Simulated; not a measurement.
# FeSb2: parallel and opposed starts, part 2 of 2

Does FeSb2 prefer parallel or opposed moments?

Plane-wave spin-polarised DFT; first run at PBEsol; each input names its own settings.

So far, largest site moment (μB): step 2 (run 1 (ferro ++)) 0.562; step 4 (start 3: antiferro q=(0,0,1/2) +−+−) 0.492; step 5 (order 4, typed as antiferro +−) 1.10.

## Step 6: Order 5, typed as antiferro q=(1/2,0,0) +−+−

Level of this step: PBEsol; plane-wave spin-polarised DFT, collinear, default PAW files, self-consistent single point.

This order needs a doubled cell of 12 atoms.

input.yaml

```yaml
crystal:
  lattice:
    - [11.646, 0.0, 0.0]
    - [0.0, 6.523, 0.0]
    - [0.0, 0.0, 3.194]
  atoms:
    - { symbol: Fe, position: [0.0, 0.0, 0.0], spin: 2.8 }
    - { symbol: Fe, position: [0.5, 0.0, 0.0], spin: -2.8 }
    - { symbol: Fe, position: [0.25, 0.5, 0.5], spin: 2.8 }
    - { symbol: Fe, position: [0.75, 0.5, 0.5], spin: -2.8 }
    - { symbol: Sb, position: [0.0941, 0.6437, 0.0] }
    - { symbol: Sb, position: [0.5941, 0.6437, 0.0] }
    - { symbol: Sb, position: [0.4059, 0.3563, 0.0] }
    - { symbol: Sb, position: [0.9059, 0.3563, 0.0] }
    - { symbol: Sb, position: [0.3441, 0.8563, 0.5] }
    - { symbol: Sb, position: [0.8441, 0.8563, 0.5] }
    - { symbol: Sb, position: [0.1559, 0.1437, 0.5] }
    - { symbol: Sb, position: [0.6559, 0.1437, 0.5] }
magnetization:
  spin_polarized: true
kpoints:
  mp_grid: { grid: [3, 6, 10] }
hamiltonian:
  xc: pbesol
scf:
  occupations: { method: fermi_dirac, width: 0.1 }
  lower_state_search: "off"
checkpoint:
  write: ground.run
  compress: false
  write_wavefunctions: false
  write_every: 100000
```

Command:

```sh
$ dft run input.yaml --threads 8 --pin off --max-ram 15360MiB --backend cpu --events-out ev --progress --plain --runs-dir out
```

Numbers of over 12 decimals in the logs are rounded to 6 here.

What it wrote:

```text
[...]
Crystal: 12 atoms, lattice volume = 242.638 Å³
Basis set: ecut = 420 eV, 4753 PW (Γ)
Bands: 118, of which v1, the nominal top of the filled ones, is band 92 counted from 1 (91 counted from 0)
Symmetry: 4 space group operations
[...]
k-points: 48 of 180 (time reversal used)
[...]
Starting moments: Σ|m| = 11.2 μB on 4 of 12 sites
[...]
Free energy (F): -69061.089370 eV
[...]
Internal energy: -69060.750998 eV  (E = F + TS)
E sigma→0 (E₀):  -69060.920184 eV
Entropy (-TS):   -0.338372 eV (-28.198 meV/atom)
Fermi energy:    13.404013 eV
[...]
[key lines of the parts left out:]
SCF converged after 17 iterations
Magnetization: 0.0000 μB (92.0000 up, 92.0000 down)
```

It took 31 s on 8 threads of Arm Neoverse V2, shared host; peak memory 2.4 GiB.

The run ends antiferromagnetic, with moments up to 0.892 μB, 0.247 meV an atom below the first run in free energy.

## Step 7: Start 6: antiferro q=(0,1/2,0) +−+−

This order needs a doubled cell of 12 atoms.

This run holds the same structure in another cell (a 11.646 → 5.823 Å, b 6.523 → 13.046 Å).

input.yaml, the sections that differ from step 6:

```yaml
crystal:
  lattice:
    - [5.823, 0.0, 0.0]
    - [0.0, 13.046, 0.0]
    - [0.0, 0.0, 3.194]
  atoms:
    - { symbol: Fe, position: [0.0, 0.0, 0.0], spin: 2.8 }
    - { symbol: Fe, position: [0.0, 0.5, 0.0], spin: -2.8 }
    - { symbol: Fe, position: [0.5, 0.25, 0.5], spin: 2.8 }
    - { symbol: Fe, position: [0.5, 0.75, 0.5], spin: -2.8 }
    - { symbol: Sb, position: [0.1882, 0.32185, 0.0] }
    - { symbol: Sb, position: [0.1882, 0.82185, 0.0] }
    - { symbol: Sb, position: [0.8118, 0.17815, 0.0] }
    - { symbol: Sb, position: [0.8118, 0.67815, 0.0] }
    - { symbol: Sb, position: [0.6882, 0.42815, 0.5] }
    - { symbol: Sb, position: [0.6882, 0.92815, 0.5] }
    - { symbol: Sb, position: [0.3118, 0.07185, 0.5] }
    - { symbol: Sb, position: [0.3118, 0.57185, 0.5] }
kpoints:
  mp_grid: { grid: [6, 3, 10] }
# magnetization, hamiltonian, scf, checkpoint: as in step 6
```

What it wrote:

```text
[...]
Crystal: 12 atoms, lattice volume = 242.638 Å³
Basis set: ecut = 420 eV, 4775 PW (Γ)
Bands: 118, of which v1, the nominal top of the filled ones, is band 92 counted from 1 (91 counted from 0)
Symmetry: 4 space group operations
[...]
k-points: 48 of 180 (time reversal used)
[...]
Starting moments: Σ|m| = 11.2 μB on 4 of 12 sites
[...]
Free energy (F): -69061.117064 eV
[...]
Internal energy: -69060.800630 eV  (E = F + TS)
E sigma→0 (E₀):  -69060.958847 eV
Entropy (-TS):   -0.316434 eV (-26.370 meV/atom)
Fermi energy:    13.423501 eV
[...]
[key lines of the parts left out:]
SCF converged after 17 iterations
Magnetization: 0.0000 μB (92.0000 up, 92.0000 down)
```

Elapsed: 29 s, on 8 threads; peak memory 2.4 GiB; 3.8 min of CPU time.

The run ends antiferromagnetic, with moments up to 0.970 μB, 2.55 meV an atom below the first run in free energy.

## Step 8: The states side by side

Lowest of the starts tried; no proof of the ground state. Ranking, by row:

| typed order | final state | order kept | energy over the lowest (meV an atom) | energy (meV a magnetic atom) | largest moment (μB) | net moment (μB a cell) | atoms |
| --- | --- | --- | --- | --- | --- | --- | --- |
| antiferro +- | antiferromagnetic | yes | 0 | 0 | 1.103 | 0 | 6 |
| antiferro q=(0,1/2,0) +-+- | antiferromagnetic | yes | 1.924 | 5.771 | 0.97 | 0 | 12 |
| antiferro q=(1/2,0,0) +-+- | antiferromagnetic | yes | 4.231 | 12.69 | 0.892 | 0 | 12 |
| antiferro q=(0,0,1/2) +-+- | antiferromagnetic | yes | 4.303 | 12.91 | 0.492 | 0 | 12 |
| ferro ++ | ferromagnetic | yes | 4.479 | 13.44 | 0.562 | 0.91 | 6 |

## Step 9: Against a Heisenberg model

Couplings from a run on the lowest state (constrained moments), the nearest shells, then any above a tenth of the largest J:

| pair | distance (Å) | mean J (meV) | range within the shell (meV) |
| --- | --- | --- | --- |
| Fe–Fe | 3.19 | 7.96 | 0 |
| Fe–Fe | 4.65 | -0.862 | 0 |
| Fe–Fe | 5.82 | 0.980 | 0 |
| Fe–Fe | 6.39 | -1.42 | 0 |
| Fe–Fe | 6.49 | -0.185 | 0 |
| Fe–Fe | 6.52 | -1.11 | 0 |
| Fe–Fe | 6.64 | -0.145 | 0 |
| Fe–Fe | 7.26 | 0.0493 | 0 |

With E = −Σ J e·e over ordered pairs, summed pair by pair out to 11.59 Å, the orders cost (meV a magnetic atom):

| typed order | self-consistent | from the couplings |
| --- | --- | --- |
| antiferro +- | 0.0 | 0.0 |
| antiferro q=(0,1/2,0) +-+- | 5.8 | 6.6 |
| antiferro q=(1/2,0,0) +-+- | 12.7 | 14.2 |
| antiferro q=(0,0,1/2) +-+- | 12.9 | 45.3 |
| ferro ++ | 13.4 | 22.5 |

## Step 10: Summary of results

| Item | Value |
| --- | --- |
| lowest state found | antiferromagnetic (typed antiferro +−) |
| largest site moment in that state | 1.10 μB |
| net moment a cell in that state | 0 μB |
| next state | antiferromagnetic, 5.77 meV a magnetic atom higher |

What this shows: Of the runs that finished, the antiferromagnetic state from the start «antiferro +−» lies lowest, with moments up to 1.10 μB, 5.8 meV a magnetic atom below the next, another antiferromagnetic state. The couplings rank the orders otherwise than the self-consistent runs; why was not tested. Not in the ranking, since the run did not finish: «antiferro q=(1/2,0,1/2) +−+−».

**Limits.** Only free energies at a smearing of 0.1 eV are compared; with states at the Fermi level the differences shift at zero width. Only 5 distinct collinear end states were compared; further patterns, canted and longer-period orders are not in the ranking. The cell is a database entry; whether it is the phase that this substance takes at low temperature was not checked, so the results belong to this structure alone. The program's own search for lower states was off in the run that this rests on.

[Logs and program files are shortened in this print: banners, set-up blocks, solver, clock and traceback lines can be left out without a mark of their own.]

[Logs are printed without paths, hosts, clocks, repeated set-up lines and the standing remarks that a program may print on its own settings, such as how far it seeks lower states.]

[Hosts, paths, dates, database ids (printed as entryN), source tags and the programs' standing remarks are cut or masked in the printed files.]

[Where a cell is said to come from a database of computed structures, the database is the Materials Project.]
